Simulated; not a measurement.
**V_B-C_P (−2) in a 54-atom cell of BP (F-43m)**

Wanted: the geometry of V_B-C_P at charge −2 in BP (F-43m), and the states that it brings. We take a cell of 54 host atoms with 1 site emptied and C put on another atom's site.

Program: an electronic-structure code. Level of theory: plane-wave PAW DFT, r2SCAN; relaxation and single points of a defect supercell at fixed charge in a uniform background. Results are calculated unless marked as measured.

In doubt: warnings of the run leave room for a lower electronic state, so energies may not be the lowest and differences between runs may mislead.

### 1. The structure

The cell holds 53 atoms: 26 B, 26 P and 1 C. Cell: a = 9.623 Å, b = 9.623 Å, c = 9.623 Å, α = 60.0°, β = 60.0°, γ = 60.0°. It derives from BP (space group F-43m). Nearest the centre at fractional (0.625, 0.292, 0.625): C22 at 0.98 Å, P24 at 2.47 Å, P40 at 2.47 Å, P28 at 2.47 Å, B41 at 2.47 Å, B45 at 2.47 Å, B29 at 2.47 Å, B5 at 3.35 Å. The cell carries charge −2.

As a file:

```xyz
53
Lattice="0.0000 6.8046 6.8046 6.8046 0.0000 6.8046 6.8046 6.8046 0.0000" Properties=species:S:1:pos:R:3 pbc="T T T"
B     0.0000    0.0000    0.0000
P     3.4023    3.4023    3.4023
B     2.2682    2.2682    0.0000
P     5.6705    5.6705    3.4023
B     4.5364    4.5364    0.0000
P     7.9386    7.9386    3.4023
B     2.2682    0.0000    2.2682
P     5.6705    3.4023    5.6705
B     4.5364    2.2682    2.2682
P     7.9386    5.6705    5.6705
B     6.8046    4.5364    2.2682
P    10.2068    7.9386    5.6705
B     4.5364    0.0000    4.5364
P     7.9386    3.4023    7.9386
B     6.8046    2.2682    4.5364
P    10.2068    5.6705    7.9386
B     9.0727    4.5364    4.5364
P    12.4750    7.9386    7.9386
B     0.0000    2.2682    2.2682
P     3.4023    5.6705    5.6705
B     2.2682    4.5364    2.2682
C     5.6705    7.9386    5.6705
B     4.5364    6.8046    2.2682
P     7.9386   10.2068    5.6705
B     2.2682    2.2682    4.5364
P     5.6705    5.6705    7.9386
B     4.5364    4.5364    4.5364
P     7.9386    7.9386    7.9386
B     6.8046    6.8046    4.5364
P    10.2068   10.2068    7.9386
B     4.5364    2.2682    6.8046
P     7.9386    5.6705   10.2068
B     6.8046    4.5364    6.8046
P    10.2068    7.9386   10.2068
B     9.0727    6.8046    6.8046
P    12.4750   10.2068   10.2068
B     0.0000    4.5364    4.5364
P     3.4023    7.9386    7.9386
B     2.2682    6.8046    4.5364
P     5.6705   10.2068    7.9386
B     4.5364    9.0727    4.5364
P     7.9386   12.4750    7.9386
B     2.2682    4.5364    6.8046
P     5.6705    7.9386   10.2068
B     4.5364    6.8046    6.8046
P     7.9386   10.2068   10.2068
P    10.2068   12.4750   10.2068
B     4.5364    4.5364    9.0727
P     7.9386    7.9386   12.4750
B     6.8046    6.8046    9.0727
P    10.2068   10.2068   12.4750
B     9.0727    9.0727    9.0727
P    12.4750   12.4750   12.4750
```

Known beforehand: the electronic dielectric constant, 9.31, and the static one, 9.42, computed on the host (DFPT, PBEsol, on the r2SCAN cell), and a cell off the functional's own equilibrium shifts the ionic part.

The cell's shortest repeat is 9.6 Å.

### 2. Geometry, r2SCAN

Random displacements of about 0.05 Å break the site symmetry at the start, so that the relaxation can reach a distorted minimum if there is one. Forces are taken on a 2×2×2 shifted mesh. The cell holds 2 electrons more than the neutral one, with a uniform background that keeps it neutral on the whole.

The input, qm2.relax/input.yaml:

```yaml
crystal:
  lattice:
    - [0.0, 2.26818541, 2.26818541]
    - [2.26818541, 0.0, 2.26818541]
    - [2.26818541, 2.26818541, 0.0]
  atoms:
    - { symbol: B, position: [0.0, 0.0, 0.0] }
    - { symbol: P, position: [0.75, 0.75, 0.75] }
  supercell: [3, 3, 3]
  defects: [{ vacancy: 46 }, { substitution: { at: 21, symbol: C } }]
total_charge: -2
basis:
  ecutwfc: 500
  xc_grid: 2
hamiltonian:
  xc: r2scan
  pseudopotentials: { kind: paw, paw: { folder: soft_1 } }
kpoints:
  mp_grid: { grid: [2, 2, 2], shift: [0.5, 0.5, 0.5] }
scf:
  occupations: { method: fixed }
  max_iter: 100
output:
  forces: true
  charged_corrections:
    epsilon: 9.31
    static_epsilon: 9.42
    defect_position: [0.625, 0.291667, 0.625]
relax:
  f_tol: 0.02
  max_steps: 80
  random_displacement: { amplitude: 0.05, seed: 1900 }
checkpoint:
  write: "../qm2.relax.run"
  compress: false
  write_wavefunctions: true
  write_every: 100000
```

On the command line:

```bash
> dft run input.yaml --threads 4 --pin off --max-ram 7536MiB --backend cpu --events-out ev --progress --plain --runs-dir out
```

Numbers of over 12 decimals in the logs are rounded to 6 here.

Log:

```text
[... repeated set-up lines and file paths are left out, and long positions are rounded to six places ...]
Engine: dft, aarch64-unknown-linux-gnu
Pseudopotentials: kind: paw
Pseudopotential: B, paw, valence charge 3, recommended cutoff 500 eV (meta_gga), soft_1/B.paw
Pseudopotential: P, paw, valence charge 5, recommended cutoff 500 eV (meta_gga), soft_1/P.paw
Pseudopotential: C, paw, valence charge 4, recommended cutoff 500 eV (meta_gga), soft_1/C.paw
Functional definition: r2SCAN
  parameter k0 = 0.174
  parameter k1 = 0.065
  parameter a1 = 4.9479
  exchange = r2scan_x(k0 = k0, k1 = k1, a1 = a1)
  correlation = r2scan_c
Crystal: 53 atoms, lattice volume = 630.129 Å³
Basis set: ecut = 500 eV, 16049 PW (Γ), exchange–correlation on 144×144×144 points (8 copies of the dense FFT grid, shifted against one another)
Bands: 160, of which v1, the nominal top of the filled ones, is band 107 counted from 1 (106 counted from 0)
Symmetry: 1 space group operations
k-points: 4 of 8 (time reversal used)
Non-local potential: B, projectors of the file, l = 0: 2, l = 1: 2, l = 2: 1
Non-local potential: P, projectors of the file, l = 0: 2, l = 1: 2, l = 2: 1
Non-local potential: C, projectors of the file, l = 0: 2, l = 1: 2, l = 2: 1
PAW form: soft (Blöchl's): semilocal exchange-correlation on the pseudo side does not see the compensation charge
PAW frozen core: B, regenerated for the run's functional (the file was generated under x = pbe(κ = 0.804, μ = 0.219515), c = pbe(β = 0.066725))
PAW frozen core: P, regenerated for the run's functional (the file was generated under x = pbe(κ = 0.804, μ = 0.219515), c = pbe(β = 0.066725))
PAW frozen core: C, regenerated for the run's functional (the file was generated under x = pbe(κ = 0.804, μ = 0.219515), c = pbe(β = 0.066725))
PAW one-centre angular grid: B, 302 points (default); XC on 223 of its mesh's 2233 points in the sphere
PAW one-centre angular grid: P, 302 points (default); XC on 160 Gauss nodes
PAW one-centre angular grid: C, 302 points (default); XC on 219 of its mesh's 2255 points in the sphere
Initial density: superposition of atomic densities (chi_scale 0.1, normalization cell, long waves kept (reshape's long-wave potential 0.10 eV rms))
Initial wavefunctions: pseudopotential atomic-orbital guess
Functional: x = r2scan, c = r2scan; τ floored in thin density (d = 2e-4 eV/Å³)
SCF iter   1: F=—  HF=-24067.493579 eV  |F-HF|=—  |Δ(HF+E_count)|=         —  Δρ=8.30e-2  dr2=4.69e1  dr2_τ=5.55e0  ethr=3.10e-3  ⟨swp⟩=5.5  Hψ=2435  notcnv=0  defer=199
preconditioner: auto → Resta (q_TF=auto, 2.279 Å⁻¹)  ε∞=4.5  [insulator: Δε(μ)=0.057 eV  Ē_g=11.538 eV  n_scr=136 (ndim 8)  ℏωp=21.6 eV  f_vac=0.000  ε∞_Penn≈4.5]
SCF iter   2: F=—  HF=-24059.156597 eV  |F-HF|=—  |Δ(HF+E_count)|=    8.34e0  Δρ=4.12e-2  dr2=1.03e1  dr2_τ=2.30e-1  ethr=3.10e-3  ⟨swp⟩=3.0  Hψ=1129  notcnv=0  defer=203
SCF iter   3: F=—  HF=-24058.457258 eV  |F-HF|=—  |Δ(HF+E_count)|=   6.99e-1  Δρ=1.77e-2  dr2=3.83e0  dr2_τ=1.44e-1  ethr=3.10e-3  ⟨swp⟩=3.0  Hψ=800  notcnv=0  defer=199
SCF iter   4: F=—  HF=-24058.580218 eV  |F-HF|=—  |Δ(HF+E_count)|=   1.23e-1  Δρ=1.89e-2  dr2=5.06e0  dr2_τ=1.81e-1  ethr=1.79e-3  ⟨swp⟩=3.0  Hψ=1008  notcnv=0  defer=204
SCF iter   5: F=—  HF=-24058.203233 eV  |F-HF|=—  |Δ(HF+E_count)|=   3.77e-1  Δρ=3.69e-3  dr2=2.07e-1  dr2_τ=3.49e-3  ethr=1.79e-3  ⟨swp⟩=2.2  Hψ=537  notcnv=0  defer=190
SCF iter   6: F=—  HF=-24058.201170 eV  |F-HF|=—  |Δ(HF+E_count)|=   2.06e-3  Δρ=1.60e-3  dr2=2.88e-2  dr2_τ=1.23e-3  ethr=9.66e-5  ⟨swp⟩=3.0  Hψ=619  notcnv=0  defer=204
SCF iter   7: F=—  HF=-24058.201859 eV  |F-HF|=—  |Δ(HF+E_count)|=   6.89e-4  Δρ=6.81e-4  dr2=4.52e-3  dr2_τ=6.52e-5  ethr=1.34e-5  ⟨swp⟩=2.0  Hψ=531  notcnv=0  defer=204
SCF iter   8: F=—  HF=-24058.202766 eV  |F-HF|=—  |Δ(HF+E_count)|=   9.06e-4  Δρ=6.55e-4  dr2=7.12e-3  dr2_τ=1.17e-4  ethr=2.11e-6  ⟨swp⟩=3.0  Hψ=1062  notcnv=0  defer=204
SCF iter   9: F=—  HF=-24058.202338 eV  |F-HF|=—  |Δ(HF+E_count)|=   4.28e-4  Δρ=2.66e-4  dr2=1.05e-3  dr2_τ=5.54e-6  ethr=2.11e-6  ⟨swp⟩=2.0  Hψ=463  notcnv=0  defer=204
SCF iter  10: F=—  HF=-24058.202284 eV  |F-HF|=—  |Δ(HF+E_count)|=   5.39e-5  Δρ=4.44e-5  dr2=2.71e-5  dr2_τ=3.27e-7  ethr=4.91e-7  ⟨swp⟩=2.0  Hψ=466  notcnv=0  defer=204
SCF iter  11: F=-24058.202284 eV  HF=-24058.202285 eV  |F-HF|=1.02e-6  |Δ(HF+E_count)|=   7.92e-7  Δρ=9.92e-6  dr2=1.41e-6  dr2_τ=2.16e-8  ethr=4.67e-9  ⟨swp⟩=5.5  Hψ=2012  notcnv=0
SCF 1 converged in 11 iterations: F = -24058.202284 eV  dr2 = 1.41e-6
  greatest PAW one-centre occupation: 0.776 electrons in one spin orbital (limit 2), on the P atom at site 39 (counted from 0), in its partial waves of l = 0
relax step   1: F+E_penalty+E_count = -24058.20228369 eV  Δ(F+E_penalty+E_count) = +0.000e0 eV  max|allowed force component| = 2.173e0 eV/Å  Δτ_max = 0.0000 Å  (11 SCF iters, dr2 threshold 1.00e-5 eV, accepted)
[... the SCF cycles and remarks between the steps are left out from here to the last step ...]
relax step   2: F+E_penalty+E_count = -24060.65520495 eV  Δ(F+E_penalty+E_count) = -2.453e0 eV  max|allowed force component| = 1.580e0 eV/Å  Δτ_max = 0.1988 Å  (8 SCF iters, dr2 threshold 1.00e-4 eV, accepted)
relax step   3: F+E_penalty+E_count = -24061.65935623 eV  Δ(F+E_penalty+E_count) = -1.004e0 eV  max|allowed force component| = 7.229e-1 eV/Å  Δτ_max = 0.2000 Å  (7 SCF iters, dr2 threshold 1.00e-4 eV, accepted)
relax step   4: F+E_penalty+E_count = -24061.71391802 eV  Δ(F+E_penalty+E_count) = -5.456e-2 eV  max|allowed force component| = 3.560e-1 eV/Å  Δτ_max = 0.0623 Å  (19 SCF iters, dr2 threshold 1.00e-4 eV, accepted)
relax step   5: F+E_penalty+E_count = -24061.73574580 eV  Δ(F+E_penalty+E_count) = -2.183e-2 eV  max|allowed force component| = 6.761e-2 eV/Å  Δτ_max = 0.0555 Å  (15 SCF iters, dr2 threshold 2.65e-5 eV, accepted)
relax step   6: F+E_penalty+E_count = -24061.73640408 eV  Δ(F+E_penalty+E_count) = -6.583e-4 eV  max|allowed force component| = 1.189e-2 eV/Å  Δτ_max = 0.0089 Å  (21 SCF iters, accepted)
relax step   7: F+E_penalty+E_count = -24061.73645792 eV  Δ(F+E_penalty+E_count) = -5.384e-5 eV  max|allowed force component| = 7.578e-3 eV/Å  Δτ_max = 0.0009 Å  (22 SCF iters, accepted)
relax step   8: F+E_penalty+E_count = -24061.73650867 eV  Δ(F+E_penalty+E_count) = -5.075e-5 eV  max|allowed force component| = 5.341e-3 eV/Å  Δτ_max = 0.0019 Å  (20 SCF iters, accepted)
relax step   9: F+E_penalty+E_count = -24061.73654796 eV  Δ(F+E_penalty+E_count) = -3.929e-5 eV  max|allowed force component| = 5.391e-3 eV/Å  Δτ_max = 0.0022 Å  (18 SCF iters, accepted)
[...]
SCF iter  11: F=—  HF=-24061.736790 eV  |F-HF|=—  |Δ(HF+E_count)|=   9.58e-5  Δρ=8.33e-5  dr2=1.14e-4  dr2_τ=7.03e-7  ethr=1.69e-7  ⟨swp⟩=2.0  Hψ=505  notcnv=0  defer=200
SCF iter  12: F=—  HF=-24061.736786 eV  |F-HF|=—  |Δ(HF+E_count)|=   4.01e-6  Δρ=1.18e-4  dr2=2.20e-4  dr2_τ=1.77e-6  ethr=5.33e-8  ⟨swp⟩=2.0  Hψ=623  notcnv=0  defer=200
SCF iter  13: F=—  HF=-24061.736767 eV  |F-HF|=—  |Δ(HF+E_count)|=   1.84e-5  Δρ=1.13e-4  dr2=2.00e-4  dr2_τ=6.77e-7  ethr=5.33e-8  ⟨swp⟩=1.0  Hψ=459  notcnv=0  defer=201
SCF iter  14: F=—  HF=-24061.736772 eV  |F-HF|=—  |Δ(HF+E_count)|=   5.05e-6  Δρ=8.88e-5  dr2=1.29e-4  dr2_τ=1.49e-6  ethr=5.33e-8  ⟨swp⟩=1.2  Hψ=460  notcnv=0  defer=201
SCF iter  15: F=—  HF=-24061.736774 eV  |F-HF|=—  |Δ(HF+E_count)|=   1.63e-6  Δρ=1.05e-4  dr2=1.80e-4  dr2_τ=6.34e-7  ethr=5.33e-8  ⟨swp⟩=1.0  Hψ=459  notcnv=0  defer=202
SCF iter  16: F=—  HF=-24061.736772 eV  |F-HF|=—  |Δ(HF+E_count)|=   1.59e-6  Δρ=2.00e-5  dr2=6.09e-6  dr2_τ=2.17e-7  ethr=5.33e-8  ⟨swp⟩=1.5  Hψ=461  notcnv=0  defer=202
SCF iter  17: F=—  HF=-24061.736561 eV  |F-HF|=—  |Δ(HF+E_count)|=   2.11e-4  Δρ=7.32e-5  dr2=8.58e-5  dr2_τ=5.74e-7  ethr=2.85e-9  ⟨swp⟩=2.0  Hψ=812  notcnv=0  defer=202
SCF iter  18: F=—  HF=-24061.736561 eV  |F-HF|=—  |Δ(HF+E_count)|=   2.08e-7  Δρ=6.58e-5  dr2=6.93e-5  dr2_τ=2.72e-7  ethr=2.85e-9  ⟨swp⟩=1.5  Hψ=461  notcnv=0  defer=202
SCF iter  19: F=—  HF=-24061.736560 eV  |F-HF|=—  |Δ(HF+E_count)|=   5.53e-7  Δρ=8.81e-6  dr2=1.24e-6  dr2_τ=2.68e-9  ethr=2.85e-9  ⟨swp⟩=1.0  Hψ=459  notcnv=0  defer=202
SCF iter  20: F=—  HF=-24061.736560 eV  |F-HF|=—  |Δ(HF+E_count)|=   2.49e-8  Δρ=9.42e-6  dr2=1.42e-6  dr2_τ=1.27e-8  ethr=5.77e-10  ⟨swp⟩=1.2  Hψ=461  notcnv=0  defer=202
SCF iter  21: F=—  HF=-24061.736560 eV  |F-HF|=—  |Δ(HF+E_count)|=   3.93e-9  Δρ=1.14e-5  dr2=2.09e-6  dr2_τ=8.45e-9  ethr=5.77e-10  ⟨swp⟩=1.0  Hψ=459  notcnv=0  defer=202
SCF iter  22: F=-24061.736560 eV  HF=-24061.736560 eV  |F-HF|=5.08e-8  |Δ(HF+E_count)|=   1.65e-8  Δρ=1.98e-6  dr2=6.30e-8  dr2_τ=1.42e-10  ethr=4.67e-11  ⟨swp⟩=3.0  Hψ=1713  notcnv=0
The SCF converged. Along the directions that its mixing steps explored, a Ritz value of the dielectric operator 1 − χ₀K read negative at each of the last 4 readings (its real part and the size of its imaginary part sum to between -110 and -44).
SCF 10 converged in 22 iterations: F = -24061.736560 eV  dr2 = 6.30e-8
relax step  10: F+E_penalty+E_count = -24061.73656043 eV  Δ(F+E_penalty+E_count) = -1.247e-5 eV  max|allowed force component| = 4.084e-3 eV/Å  Δτ_max = 0.0026 Å  (22 SCF iters, accepted)
NSCF: frozen V_eff on 4 k-points
the band table was solved once a step of the walk had ended and its energy, with any forces and stress, was formed, with the checks that follow a solve (3971 applications of the Hamiltonian). They found nothing against the state; [...]
iter 1 solved again at ethr=2.82e-11 eV; its pass at ethr=3.10e-3 eV (dr2=6.04e-8 eV) is discarded
SCF iter   1: F=—  HF=-24061.736560 eV  |F-HF|=—  |Δ(HF+E_count)|=         —  Δρ=1.98e-6  dr2=6.28e-8  dr2_τ=1.42e-10  ethr=2.82e-11  ⟨swp⟩=1.0  Hψ=1776  notcnv=0
SCF iter   2: F=—  HF=-24061.736561 eV  |F-HF|=—  |Δ(HF+E_count)|=   1.87e-7  Δρ=3.69e-5  dr2=2.20e-5  dr2_τ=1.82e-7  ethr=2.82e-11  ⟨swp⟩=5.0  Hψ=1587  notcnv=0  recentre
SCF iter   3: F=-24061.736560 eV  HF=-24061.736560 eV  |F-HF|=7.60e-8  |Δ(HF+E_count)|=   1.86e-7  Δρ=2.43e-6  dr2=9.52e-8  dr2_τ=7.33e-10  ethr=2.82e-11  ⟨swp⟩=3.0  Hψ=1727  notcnv=0
SCF 11 converged in 3 iterations: F = -24061.736560 eV  dr2 = 9.52e-8
NSCF: frozen V_eff on 4 k-points
the band table was solved once a step of the walk had ended and its energy, with any forces and stress, was formed, with the checks that follow a solve (2443 applications of the Hamiltonian). They found nothing against the state; [...]
SCF converged after 3 iterations
Free energy (F): -24061.736560 eV
Harris-Foulkes:  -24061.736560 eV  (|F-HF|=7.60e-8)
Internal energy: -24061.736560 eV  (E = F + TS)
E sigma→0 (E₀):  -24061.736560 eV
Fermi energy:    9.898338 eV
--- Per-component energies (eV) ---
  E_band       = 453.053534
  E_kinetic    = 3235.560070
  E_local      = -1797.332252  (includes V_loc(G=0)·N_el)
  E_nonlocal   = 1040.596206
  E_hartree    = 515.025843
  E_xc         = -2697.374693
  E_vxc        = -2914.831807  (∫ρ·V_xc dr)
  E_paw        = -16888.510612  (= ΣΔE_a)
  E_vpaw       = -274.268557  (= ΣTr[D̂ρ^β])
  E_aug_tail   = 0.000008  (compensation charges beyond the density's cutoff)
  E_vtau       = 133.278155  (kinetic-family band-sum trace: ∫τ·v_τ [+ j·A + Jᵃ·Aᵃ] dr)
  E_ewald      = -7466.834959
  E_core_change = -2.866170  (= ΣΔE_core)
  E_smearing   = -0.000000  (= −TS)
  E_closure    = 0.000000  (closes the sum)
  E_deformation_potential = -31.677941  (in the stress; not in F)
  Σ components = -24061.736560   (vs F -24061.736560, Δ=0.00e0)
--- Forces (eV/Å), atoms counted from 1 ---
  atom   1  B     -0.00015949    -0.00013350     0.00016265
  atom   2  P     -0.00002112    -0.00172651     0.00017307
  [... 2 atoms left out ...]
  atom   5  B     -0.00012610    -0.00052963    -0.00072139
  [... 16 atoms left out ...]
  atom  22  C     -0.00277878    -0.00031240     0.00399851
  [... 1 atom left out ...]
  atom  24  P      0.00009649    -0.00170470    -0.00075542
  [... 3 atoms left out ...]
  atom  28  P     -0.00077867    -0.00081427    -0.00187874
  atom  29  B      0.00150453    -0.00143421    -0.00204665
  [... 7 atoms left out ...]
  atom  37  B     -0.00131870    -0.00029024    -0.00042893
  [... 2 atoms left out ...]
  atom  40  P     -0.00074476    -0.00171720    -0.00115305
  atom  41  B      0.00017330     0.00073420    -0.00097187
  [... 3 atoms left out ...]
  atom  45  B      0.00194101     0.00152290    -0.00099473
  [... 5 atoms left out ...]
  atom  51  P      0.00134632     0.00052016     0.00019437
  [... 2 atoms left out ...]
  max |Σ_I F_I| component: 4.59e-3 eV/Å
--- Charged-cell corrections in eV (Makov–Payne, q = -2.000 e, ε = 9.420) ---
  F (periodic)     = -24061.736560  (uncorrected; the corrections below are reported, never added to it)
  E_corr1          = +1.029977  (monopole, q²α_M/2εL)
  F Makov-Payne    = -24060.706584  (F + E_corr1; no measured alignment; for a localised charge, not one spread in a band: unchecked)
  no potential alignment in this run, which stands beside a crystal: run the host's input off dft write-host-input, and read the two finished runs by dft place-levels (neither reads a slab, a wire or a sheet, whose cell leaves a vacuum)
--- Band table (eV) ---
  k-point 0: bands = ["-7.2505", "-6.2186", "-5.6325", "-5.5726", [... 152 left out ...] "15.2627", "15.3128", "15.3171", "15.6109"]
  k-point 1: bands = ["-6.9187", "-6.5733", "-6.2088", "-5.8680", [... 152 left out ...] "15.2264", "15.2382", "15.3284", "15.3868"]
  [... further k-points left out ...]
--- Relaxed structure (10 steps of the walk, 10 accepted, 0 SCFs on fresh bases) ---
  F+E_penalty+E_count = -24061.73656043 eV   max|allowed force component| = 4.084e-3 eV/Å
  atoms:
    - { symbol: B, position: [0.000211, 0.000597, 0.000234] }
    - { symbol: P, position: [0.248957, 0.250607, 0.249299] }
    [... 2 atoms left out ...]
    - { symbol: B, position: [0.002107, 0.002879, 0.664923] }
    [... 16 atoms left out ...]
    - { symbol: C, position: [0.565087, 0.231663, 0.564417] }
    [... 1 atom left out ...]
    - { symbol: P, position: [0.587086, 0.253481, 0.911608] }
    [... 3 atoms left out ...]
    - { symbol: P, position: [0.583627, 0.579390, 0.587983] }
    - { symbol: B, position: [0.363912, 0.320830, 0.653471] }
    [... 7 atoms left out ...]
    - { symbol: B, position: [0.665702, 0.004825, -0.000860] }
    [... 2 atoms left out ...]
    - { symbol: P, position: [0.912840, 0.250125, 0.588085] }
    - { symbol: B, position: [0.654268, 0.030467, 0.653474] }
    [... 3 atoms left out ...]
    - { symbol: B, position: [0.653902, 0.320471, 0.362993] }
    [... 5 atoms left out ...]
    - { symbol: P, position: [0.912733, 0.923028, 0.583037] }
    [... 2 atoms left out ...]
```

It took 5 min on 4 threads of Arm Neoverse V2, shared host; peak memory 2.9 GiB; 19 min of CPU time.

The steps of the relaxation:

```tsv
step	energy less that of the first step (eV)	largest force component (eV/Å)
1	0.0000	2.1729
2	-2.4529	1.5801
3	-3.4571	0.7229
4	-3.5116	0.3560
5	-3.5335	0.0676
6	-3.5341	0.0119
7	-3.5342	0.0076
8	-3.5342	0.0053
9	-3.5343	0.0054
10	-3.5343	0.0041
```

The atoms that moved most (Å, from the sites as typed, ahead of the random displacement, the mean shift of all atoms taken out):

```tsv
atom	dx	dy	dz	length
C22	-0.255	-0.255	-0.250	0.439
B41	0.116	-0.177	0.122	0.244
B29	-0.177	0.116	0.122	0.244
B45	0.113	0.112	-0.175	0.237
P6	-0.035	0.014	0.045	0.059
P36	0.014	-0.035	0.045	0.059
P38	0.040	0.015	-0.034	0.055
P26	0.015	0.040	-0.034	0.054
```

The largest force component ends at 0.0041 eV/Å, within the tolerance of 0.02 eV/Å. The energy fell by 3.53 eV, counted from the randomly displaced start.

Neighbours of the ideal centre at the end:

```tsv
atom	distance (Å)
C22	1.418
B29	2.269
B41	2.270
B45	2.278
P24	2.447
P28	2.450
P40	2.451
P6	3.296
P36	3.297
P26	3.299
P38	3.300
P10	3.301
P51	3.302
B25	3.334
B37	3.336
B9	3.338
```

[end of part 1 of 2]

[Logs are printed without paths, hosts, clocks, repeated set-up lines and the standing remarks that a program may print on its own settings, such as how far it seeks lower states.]

[Hosts, paths, dates, database ids (printed as entryN), source tags and the programs' standing remarks are cut or masked in the printed files.]

[A defect's name tells the site on which it was built; relaxed atoms can leave that site.]

[For some hosts the program warned that the k-mesh of the response run may be too coarse for force constants and the static dielectric constant; such warnings are not shown here.]
